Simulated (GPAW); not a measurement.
Computed results, one entry a study.

A GW chain in GPAW: F (C2/m). The structure is monoclinic, space group C2/m (No. 12). The conventional cell has a = 5.301 Å, b = 3.035 Å, c = 7.047 Å, α = 90.00°, β = 107.37°, γ = 90.00°. Nearest to F lie 1 F at 1.41 Å. Nearest to F lie 1 F at 1.41 Å. The calculation used DFT, LDA, plane waves, PAW (and 1 further level or step) in GPAW 26.7.0, with cutoff 600 eV, GPAW PAW setups 1.2.1 data release, 4×4×2 k-mesh, nbands 192 in one of its runs. The LDA gap is 2.33 eV, indirect. The G0W0 gap on the mesh is 8.90 eV, the GW settings are 4×4×2 mesh, 84 bands, screening to 78 eV, Godby-Needs plasmon pole and the known limits are not at the basis limit; coarse k mesh. It took 4 runs, 97 s in all on 4 MPI ranks of Arm Neoverse V1, shared host (the runs of this entry). G0W0 moves the gap on the mesh from 2.33 eV to 8.90 eV (+6.57 eV), with Z of 0.81 and 0.82 at the edges. Only 2 of the mesh's irreducible points were corrected, so a valley elsewhere could overtake. The cell and positions are those that the Materials Project relaxed with its own functionals (PBE, PBE+U or r2SCAN), kept fixed. Bands and cutoff are finite, so the gap is not at the basis limit. The miss can reach some tenths of an eV and take either sign; the mesh is an error of its own. The 4×4×2 mesh is coarse for this cell, which bears on the long-range parts of exchange and screening.

[Runs of the session that timed out or met a known fault of the program may be left out.]

[Hosts, paths, dates, database ids (printed as entryN), source tags and the programs' standing remarks are cut or masked in the printed files.]
